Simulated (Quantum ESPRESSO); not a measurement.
# Monolayer H-MoSe2: surface electronic structure, part 5 of 5

Aim: the bands that angle-resolved photoemission would see on monolayer H-MoSe2, and the vacuum level.

What experiments report for this system:
- Band energy, valence band maximum at K minus that at Gamma: 0.44 eV (micro-ARPES; exfoliated monolayer, graphene cap, graphite support; 110 K; Monolayer on graphite with graphene cap; analyzer energy resolution about 50 meV). “Determination of band offsets, hybridization, and exciton binding in 2D semiconductor heterostructures”, 2017, pmc:5298850.
- Spin–orbit splitting, valence band splitting at K: 180 meV (ARPES (earlier work); monolayer MoSe2; rounded literature value quoted for comparison). Quoted in “Electronic Structure, Surface Doping, and Optical Response in Epitaxial WSe2 Thin Films”, 2016, arxiv:1603.06308.
- Work function, local work function difference between wire and hole regions (not absolute): 0.16 eV (field emission resonance spectroscopy with STM; MBE-grown islands on hBN nanomesh on Ru(0001); 77 K; Work function difference approximated from first field emission resonance peak; modulation imposed by underlying hBN/Ru moiré, not an absolute work function). “Band gap renormalization and work function tuning in MoSe2/hBN/Ru(0001) heterostructures”, 2016, arxiv:1609.01777.

Quantum ESPRESSO 7.5; DFT, PBEsol, plane waves, ultrasoft GBRV pseudopotentials, scalar-relativistic (the session's first sound run).

So far, gap on the k-mesh (eV): step 2 (relaxing the atoms) 1.50; step 3 (self-consistent run) 1.50; step 6 (with spin–orbit coupling: self-consistent run) 1.39.

## 7. With spin–orbit coupling: planar potential

Level of this step: DFT, PBEsol, plane waves, norm-conserving PseudoDojo pseudopotentials, with spin-orbit coupling (Quantum ESPRESSO).

pp.x writes the bare plus Hartree potential and average.x takes its planar mean, whose flat part in the vacuum is the vacuum level.

pp.in

```
&inputpp
  prefix = 'pes'
  outdir = './tmp'
  filplot = 'v.dat'
  plot_num = 11
/
```

average.in

```
1
v.dat
1.0
400
3
3.779
```

On the command line:

```bash
$ OMP_NUM_THREADS=1 pp.x -in pp.in > pp.out
$ OMP_NUM_THREADS=1 average.x < average.in > average.out
```

What it wrote:

```text
[banner, memory and clock lines left out]
Program POST-PROC v.7.5 starts

          URL

     ./tmp/pes.save/

     IMPORTANT: XC functional enforced from input :
     Exchange-correlation= PBESOL
                           (   1   4  10   8   0   0   0)
     Any further DFT definition will be discarded
     Please, verify this is what you really want

     G-vector sticks info

     Calling punch_plot, plot_num =  11
     Writing data to file  v.dat
     Message from routine chdens:
     namelist plot not found or invalid, exiting
```

Elapsed: 1.6 s, on 1 MPI rank of Arm Neoverse V2, shared host.

Numbers from this step:

```yaml
ionisation_potential_upper_face: 5.321 eV
upper_vacuum_level_less_the_lowest_empty_level_kohn_sham_affinity: 3.928 eV
ionisation_potential_lower_face: 5.321 eV
```

From the valence-band maximum. Table of planar mean, electrostatic potential by z:

```csv
z (Å),"planar mean, electrostatic potential (eV)"
0,5.32
1,5.32
2,5.32
3,5.32
4,5.32
5,5.29
6,4.65
7,-6.28
8,-7.04
9,-27.9
10,-5.19
11,-10.9
12,3.99
13,5.26
14,5.32
15,5.32
16,5.32
17,5.32
18,5.32
```

## 8. With spin–orbit coupling

The bands are solved at chosen points on the fixed potential.

bands.in

```
&control
  calculation = 'bands'
  prefix = 'pes'
  outdir = './tmp'
  pseudo_dir = './pp'
  verbosity = 'high'
/
&system
  ibrav = 0
  nat = 3
  ntyp = 2
  ecutwfc = 86.0
  ecutrho = 344.0
  occupations = 'smearing'
  nbnd = 62
  smearing = 'fd'
  degauss = 0.00147
  noncolin = .true.
  lspinorb = .true.
/
&electrons
  conv_thr = 1.8e-08
  mixing_beta = 0.3
  electron_maxstep = 120
  mixing_mode = 'local-TF'
  diago_full_acc = .true.
/
ATOMIC_SPECIES
Se 78.9710 Se.upf
Mo 95.9500 Mo.upf
CELL_PARAMETERS angstrom
 3.292001890 0.000000000 0.000000000
 -1.646000940 2.850955940 0.000000000
 0.000000000 0.000000000 18.225536390
ATOMIC_POSITIONS crystal
Se 0.000000000 0.000000000 0.590462890
Mo 0.333333330 0.666666670 0.499942800
Se 0.000000000 0.000000000 0.409416980
K_POINTS crystal
61
 0.33333333 0.33333333 0.00000000 1
 0.31666667 0.31666667 0.00000000 1
 0.30000000 0.30000000 0.00000000 1
 0.28333333 0.28333333 0.00000000 1
 0.26666667 0.26666667 0.00000000 1
 0.25000000 0.25000000 0.00000000 1
 ! [... 53 more points ...]
 0.34166667 0.31666667 0.00000000 1
 0.33333333 0.33333333 0.00000000 1
```

On the command line:

```bash
$ OMP_NUM_THREADS=1 mpirun -n 4 pw.x -nk 4 -in bands.in > bands.out
```

What it wrote:

```text
[banner, memory and clock lines left out]
Program PWSCF v.7.5 starts

          URL

     Atomic positions and unit cell read from directory:
     ./tmp/pes.save/

     Message from routine setup:
     using ibrav=0 with symmetry is DISCOURAGED, use correct ibrav instead

     G-vector sticks info

     bravais-lattice index     =            0
     lattice parameter (alat)  =       6.2210  a.u.
     unit-cell volume          =    1154.3234 (a.u.)^3
     number of atoms/cell      =            3
     number of atomic types    =            2
     number of electrons       =        46.00
     number of Kohn-Sham states=           62
     kinetic-energy cutoff     =      86.0000  Ry
     charge density cutoff     =     344.0000  Ry
     Exchange-correlation= PBESOL
                           (   1   4  10   8   0   0   0)
     Non magnetic calculation with spin-orbit

     celldm(1)=   6.220982  celldm(2)=   0.000000  celldm(3)=   0.000000
     celldm(4)=   0.000000  celldm(5)=   0.000000  celldm(6)=   0.000000

     crystal axes: (cart. coord. in units of alat)
               a(1) = (   1.000000   0.000000   0.000000 )
               a(2) = (  -0.500000   0.866025   0.000000 )
               a(3) = (   0.000000   0.000000   5.536308 )

     reciprocal axes: (cart. coord. in units 2 pi/alat)
               b(1) = (  1.000000  0.577351 -0.000000 )
               b(2) = (  0.000000  1.154701  0.000000 )
               b(3) = (  0.000000 -0.000000  0.180626 )

     PseudoPot. # 1 for Se read from file:
     ./pp/Se.upf
     Pseudo is Norm-conserving + core correction, Zval = 16.0
     Generated using ONCVPSP code by D. R. Hamann
     Using radial grid of 1214 points, 10 beta functions with:
                l(1) =   0
                l(2) =   0
                l(3) =   1
                l(4) =   1
                l(5) =   1
                l(6) =   1
                l(7) =   2
                l(8) =   2
                l(9) =   2
               l(10) =   2

     PseudoPot. # 2 for Mo read from file:
     ./pp/Mo.upf
     Pseudo is Norm-conserving + core correction, Zval = 14.0
     Generated using ONCVPSP code by D. R. Hamann
     Using radial grid of 1640 points, 10 beta functions with:
                l(1) =   0
                l(2) =   0
                l(3) =   1
                l(4) =   1
                l(5) =   1
                l(6) =   1
                l(7) =   2
                l(8) =   2
                l(9) =   2
               l(10) =   2

     atomic species   valence    mass     pseudopotential
     Se               16.00    78.97100     Se( 1.00)
     Mo               14.00    95.95000     Mo( 1.00)

      6 Sym. Ops. (no inversion) found

                                    s                        frac. trans.

      isym =  1     identity

 cryst.   s( 1) = (     1          0          0      )
                  (     0          1          0      )
                  (     0          0          1      )

 cart.    s( 1) = (  1.0000000 -0.0000000  0.0000000 )
                  (  0.0000000  1.0000000  0.0000000 )
                  (  0.0000000  0.0000000  1.0000000 )

      isym =  2     120 deg rotation - cryst. axis [0,0,1]

 cryst.   s( 2) = (     0          1          0      )
                  (    -1         -1          0      )
                  (     0          0          1      )

 cart.    s( 2) = ( -0.5000000 -0.8660258  0.0000000 )
                  (  0.8660250 -0.5000000  0.0000000 )
                  (  0.0000000  0.0000000  1.0000000 )

      isym =  3     120 deg rotation - cryst. axis [0,0,-1]

 cryst.   s( 3) = (    -1         -1          0      )
                  (     1          0          0      )
                  (     0          0          1      )

 cart.    s( 3) = ( -0.5000000  0.8660258  0.0000000 )
                  ( -0.8660250 -0.5000000  0.0000000 )
                  (  0.0000000  0.0000000  1.0000000 )

      isym =  4     inv. 180 deg rotation - cart. axis [1,0,0]

 cryst.   s( 4) = (    -1          0          0      )
                  (     1          1          0      )
                  (     0          0          1      )

 cart.    s( 4) = ( -1.0000000  0.0000000  0.0000000 )
                  (  0.0000000  1.0000000  0.0000000 )
                  (  0.0000000  0.0000000  1.0000000 )

      isym =  5     inv. 180 deg rotation - cryst. axis [0,1,0]

 cryst.   s( 5) = (     1          1          0      )
                  (     0         -1          0      )
                  (     0          0          1      )

 cart.    s( 5) = (  0.5000000  0.8660258  0.0000000 )
                  (  0.8660250 -0.5000000  0.0000000 )
                  (  0.0000000  0.0000000  1.0000000 )

      isym =  6     inv. 180 deg rotation - cryst. axis [1,1,0]

 cryst.   s( 6) = (     0         -1          0      )
                  (    -1          0          0      )
                  (     0          0          1      )

 cart.    s( 6) = (  0.5000000 -0.8660258  0.0000000 )
                  ( -0.8660250 -0.5000000  0.0000000 )
                  (  0.0000000  0.0000000  1.0000000 )

   Cartesian axes

     site n.     atom                  positions (alat units)
         1        Se     tau(   1) = (   0.0000000   0.0000000   3.2689844  )
         2        Mo     tau(   2) = (  -0.0000000   0.5773500   2.7678373  )
         3        Se     tau(   3) = (   0.0000000   0.0000000   2.2666585  )

   Crystallographic axes

     site n.     atom                  positions (cryst. coord.)
         1        Se     tau(   1) = (  0.0000000  0.0000000  0.5904629  )
         2        Mo     tau(   2) = (  0.3333333  0.6666667  0.4999428  )
         3        Se     tau(   3) = (  0.0000000  0.0000000  0.4094170  )

     number of k points=    61  Fermi-Dirac smearing, width (Ry)=  0.0015
                       cart. coord. in units 2pi/alat
        k(    1) = (   0.3333333   0.5773505   0.0000000), wk =   0.0163934
        k(    2) = (   0.3166667   0.5484830   0.0000000), wk =   0.0163934
        k(    3) = (   0.3000000   0.5196155   0.0000000), wk =   0.0163934
        k(    4) = (   0.2833333   0.4907480   0.0000000), wk =   0.0163934
        k(    5) = (   0.2666667   0.4618804   0.0000000), wk =   0.0163934
        k(    6) = (   0.2500000   0.4330129   0.0000000), wk =   0.0163934
        k(    7) = (   0.2333333   0.4041454   0.0000000), wk =   0.0163934
        k(    8) = (   0.2166667   0.3752779   0.0000000), wk =   0.0163934
        k(    9) = (   0.2000000   0.3464103   0.0000000), wk =   0.0163934
        k(   10) = (   0.1833333   0.3175428   0.0000000), wk =   0.0163934
        k(   11) = (   0.1666667   0.2886753   0.0000000), wk =   0.0163934
[...]
k(   16) = (   0.0833333   0.1443376   0.0000000), wk =   0.0163934
[...]
cryst. coord.
[...]
k(   54) = (   0.3916667   0.2166667   0.0000000), wk =   0.0163934
        k(   55) = (   0.3833333   0.2333333   0.0000000), wk =   0.0163934
        k(   56) = (   0.3750000   0.2500000   0.0000000), wk =   0.0163934
        k(   57) = (   0.3666667   0.2666667   0.0000000), wk =   0.0163934
        k(   58) = (   0.3583333   0.2833333   0.0000000), wk =   0.0163934
        k(   59) = (   0.3500000   0.3000000   0.0000000), wk =   0.0163934
        k(   60) = (   0.3416667   0.3166667   0.0000000), wk =   0.0163934
        k(   61) = (   0.3333333   0.3333333   0.0000000), wk =   0.0163934

     Dense  grid:   124583 G-vectors     FFT dimensions: (  40,  40, 216)

     Dynamical RAM for                 wfc:      29.41 MB

     Dynamical RAM for     wfc (w. buffer):      29.41 MB

     Dynamical RAM for           str. fact:       3.80 MB

     Dynamical RAM for           local pot:       0.00 MB

     Dynamical RAM for          nlocal pot:      24.20 MB

     Dynamical RAM for                qrad:       7.80 MB

     Dynamical RAM for          rho,v,vnew:      54.45 MB

     Dynamical RAM for           G-vectors:       8.08 MB

     Dynamical RAM for          h,s,v(r/c):       0.70 MB

     Dynamical RAM for          <psi|beta>:       0.19 MB

     Dynamical RAM for                 psi:      58.83 MB

     Dynamical RAM for                hpsi:      58.83 MB

     Dynamical RAM for      wfcinit/wfcrot:      44.21 MB

     The potential is recalculated from file :
     ./tmp/pes.save/charge-density

     Starting wfcs are   56 randomized atomic wfcs +    6 random wfcs

     Band Structure Calculation
     Davidson diagonalization with overlap

     Computing kpt #:     1  of    16 on this pool

     Computing kpt #:     2  of    16 on this pool

     Computing kpt #:     3  of    16 on this pool

     Computing kpt #:     4  of    16 on this pool

     Computing kpt #:     5  of    16 on this pool

     Computing kpt #:     6  of    16 on this pool

     Computing kpt #:     7  of    16 on this pool

     Computing kpt #:     8  of    16 on this pool

     Computing kpt #:     9  of    16 on this pool

     Computing kpt #:    10  of    16 on this pool

     Computing kpt #:    11  of    16 on this pool

     Computing kpt #:    12  of    16 on this pool

     Computing kpt #:    13  of    16 on this pool

     Computing kpt #:    14  of    16 on this pool

     Computing kpt #:    15  of    16 on this pool

     Computing kpt #:    16  of    16 on this pool

     ethr =  3.91E-11,  avg # of iterations = 43.8

     End of band structure calculation

          k = 0.3333 0.5774 0.0000 ( 15507 PWs)   bands (ev):

   -59.7413 -59.7413 -47.0315 -47.0306 -47.0305 -47.0302 -46.9823 -46.9818
   -46.9817 -46.9803 -46.1467 -46.1460 -46.1459 -46.1457 -46.1080 -46.1068
   -46.1061 -46.1055 -46.0832 -46.0828 -46.0817 -46.0808 -35.6608 -35.6413
   -33.2113 -33.1712 -33.1526 -33.1390 -11.3542 -11.3054 -11.2284 -11.2256
    -4.3080  -4.1845  -3.7763  -3.6119  -3.2013  -3.1212  -2.5423  -2.5021
    -2.1526  -1.9550  -1.1951  -1.1689   0.8114   0.9970   2.3900   2.4117
     3.5515   3.5639   4.0231   4.1663   5.3865   5.4626   7.4653   7.5652
     7.7823   7.8019   9.9226   9.9494  10.7456  10.7829

          k = 0.3167 0.5485 0.0000 ( 15527 PWs)   bands (ev):

   -59.7414 -59.7414 -47.0315 -47.0307 -47.0305 -47.0302 -46.9823 -46.9818
   -46.9816 -46.9803 -46.1467 -46.1460 -46.1459 -46.1457 -46.1080 -46.1068
   -46.1061 -46.1055 -46.0832 -46.0828 -46.0817 -46.0808 -35.6604 -35.6411
   -33.2113 -33.1739 -33.1491 -33.1380 -11.3642 -11.3160 -11.2344 -11.2315
    -4.2923  -4.1691  -3.8407  -3.7151  -3.0801  -3.0394  -2.5319  -2.4912
    -2.1633  -1.9734  -1.1667  -1.1480   0.7871   0.9688   2.4236   2.4411
     3.5631   3.5760   3.9856   4.1279   5.3696   5.4448   7.4164   7.4926
     7.8943   7.9375   9.8641   9.8885  10.6194  10.6530

          k = 0.3000 0.5196 0.0000 ( 15531 PWs)   bands (ev):

   -59.7418 -59.7417 -47.0315 -47.0307 -47.0306 -47.0303 -46.9823 -46.9818
   -46.9816 -46.9803 -46.1468 -46.1460 -46.1459 -46.1458 -46.1080 -46.1067
[...]
8.0968   8.1579   9.7061   9.7251  10.3176  10.3397

          k = 0.2833 0.4907 0.0000 ( 15525 PWs)   bands (ev):

[...]
8.3225   8.3943   9.4907   9.5041   9.9709   9.9783

          k = 0.2667 0.4619 0.0000 ( 15541 PWs)   bands (ev):

[...]
8.5364   8.6089   9.2464   9.2546   9.6563   9.6686

          k = 0.2500 0.4330 0.0000 ( 15555 PWs)   bands (ev):

[...]
8.6421   8.6973   8.9848   8.9883   9.4811   9.5224

          k = 0.2333 0.4041 0.0000 ( 15561 PWs)   bands (ev):

[...]
8.5612   8.6115   8.7113   8.7114   9.4699   9.4997

          k = 0.2167 0.3753 0.0000 ( 15571 PWs)   bands (ev):

[...]
8.4285   8.4288   8.5795   8.6289   9.2956   9.2970

          k = 0.2000 0.3464 0.0000 ( 15559 PWs)   bands (ev):

[...]
8.1446   8.1451   8.8199   8.8419   9.0063   9.0123

          k = 0.1833 0.3175 0.0000 ( 15557 PWs)   bands (ev):

[...]
7.8652   7.8652   8.7015   8.7088   9.1033   9.1330

          k = 0.1667 0.2887 0.0000 ( 15539 PWs)   bands (ev):

[...]
7.5949   7.5954   8.4239   8.4276   9.3491   9.3808

          k = 0.1500 0.2598 0.0000 ( 15511 PWs)   bands (ev):

[...]
7.3389   7.3399   8.1649   8.1667   9.4669   9.5067

          k = 0.1333 0.2309 0.0000 ( 15533 PWs)   bands (ev):

[...]
7.1011   7.1025   7.9269   7.9274   9.3430   9.3512

          k = 0.1167 0.2021 0.0000 ( 15537 PWs)   bands (ev):

[...]
6.8850   6.8865   7.7093   7.7095   9.0776   9.0797

          k = 0.1000 0.1732 0.0000 ( 15523 PWs)   bands (ev):

[...]
6.6932   6.6945   7.5103   7.5107   8.7085   8.7136

          k = 0.0833 0.1443 0.0000 ( 15533 PWs)   bands (ev):

[...]
6.5278   6.5288   7.3260   7.3263   8.3316   8.3374

[...]
k = 0.3917 0.4763 0.0000 ( 15547 PWs)   bands (ev):

[...]
8.8625   8.9437   9.5588   9.5746  10.0240  10.0690

          k = 0.3833 0.4907 0.0000 ( 15545 PWs)   bands (ev):

[...]
8.6454   8.7213   9.6244   9.6417  10.1607  10.2032

          k = 0.3750 0.5052 0.0000 ( 15551 PWs)   bands (ev):

[...]
8.4386   8.5092   9.6915   9.7106  10.2938  10.3340

          k = 0.3667 0.5196 0.0000 ( 15535 PWs)   bands (ev):

[...]
8.2466   8.3112   9.7578   9.7788  10.4212  10.4599

          k = 0.3583 0.5340 0.0000 ( 15529 PWs)   bands (ev):

[...]
8.0742   8.1312   9.8198   9.8428  10.5396  10.5771

          k = 0.3500 0.5485 0.0000 ( 15519 PWs)   bands (ev):

[...]
7.9285   7.9749   9.8724   9.8972  10.6420  10.6791

          k = 0.3417 0.5629 0.0000 ( 15511 PWs)   bands (ev):

[...]
3.5551   3.5676   4.0143   4.1574   5.3819   5.4578   7.4399   7.5283
     7.8227   7.8538   9.9091   9.9353  10.7166  10.7537

          k = 0.3333 0.5774 0.0000 ( 15507 PWs)   bands (ev):

   -59.7413 -59.7413 -47.0315 -47.0306 -47.0305 -47.0302 -46.9823 -46.9818
   -46.9817 -46.9803 -46.1467 -46.1460 -46.1459 -46.1457 -46.1080 -46.1068
   -46.1061 -46.1055 -46.0832 -46.0828 -46.0817 -46.0808 -35.6608 -35.6413
   -33.2113 -33.1712 -33.1526 -33.1390 -11.3542 -11.3054 -11.2284 -11.2256
    -4.3080  -4.1845  -3.7763  -3.6119  -3.2013  -3.1212  -2.5423  -2.5021
    -2.1526  -1.9550  -1.1951  -1.1689   0.8114   0.9970   2.3900   2.4117
     3.5515   3.5639   4.0231   4.1663   5.3865   5.4626   7.4653   7.5652
     7.7823   7.8019   9.9226   9.9494  10.7456  10.7829

     XML data file, pseudopotentials, collected wavefunctions

                                        0.00s GPU  (     845 calls)
```

Run time: 6.5 min. Hardware: 4 MPI ranks; 26 min of CPU time.

This step gave:

```yaml
gap_on_the_path: 1.393 eV
least_direct_gap_on_the_path: 1.393 eV
valence_top_on_path: 0 eV
```

Electronic bands along the path, in eV, zero at the valence-band maximum; v1 is the highest filled band, c1 the lowest empty one:

```
  point     v4     v3     v2     v1    c1    c2    c3    c4
      K  -2.19  -2.17  -0.19   0.00  1.39  1.42  2.55  2.57
halfway  -1.16  -0.98  -0.84  -0.77  1.59  1.59  2.16  2.18
      Γ  -1.18  -1.18  -0.32  -0.32  2.71  2.71  2.98  2.98
halfway  -1.35  -1.35  -0.88  -0.88  1.81  1.81  2.24  2.24
      M  -0.83  -0.83  -0.71  -0.71  1.85  1.85  2.29  2.29
halfway  -1.95  -1.93  -0.42  -0.28  1.78  1.80  2.51  2.64
      K  -2.19  -2.17  -0.19   0.00  1.39  1.42  2.55  2.57
```

On this path the gap is direct, 1.39 eV, with the valence top at K and the conduction bottom at K.

## 9. Summary of results

| Item | Value |
| --- | --- |
| ionisation potential | 5.41 eV |
| electron affinity (Kohn–Sham) | 3.91 eV |

**Reading.** The valence top of monolayer H-MoSe2 lies 5.41 eV below the vacuum and the lowest empty level 3.91 eV without spin–orbit coupling (5.32 and 3.93 eV with it). The gap on the path is direct at K; with spin–orbit coupling it is direct at K, 1.39 eV. Against experiment, the valence top at K less that at Γ, with spin–orbit coupling, is 0.32 eV here and 0.44 eV measured (“Determination of band offsets, hybridization, and exciton binding in 2D semiconductor heterostructures”, 2017, pmc:5298850), 0.12 eV lower in the calculation. Against experiment, the spin–orbit splitting of the valence top at K is 0.19 eV here and 0.18 eV measured (quoted in “Electronic Structure, Surface Doping, and Optical Response in Epitaxial WSe2 Thin Films”, 2016, arxiv:1603.06308), alike to 0.05 eV. The in-plane lattice is the parent's, not this functional's own, and band edges are sensitive to such strain. The affinity uses the Kohn–Sham gap, which is too small, so the true affinity is lower and the true ionisation potential usually higher.

[Logs are printed without paths, hosts, clocks, repeated set-up lines and the standing remarks that a program may print on its own settings, such as how far it seeks lower states.]

[Hosts, paths, dates, database ids (printed as entryN), source tags and the programs' standing remarks are cut or masked in the printed files.]

[Maps of the electrostatic potential energy from the unnamed code leave out the sawtooth potential of an applied field or a dipole correction, so their vacuum need not be flat; work functions include it.]
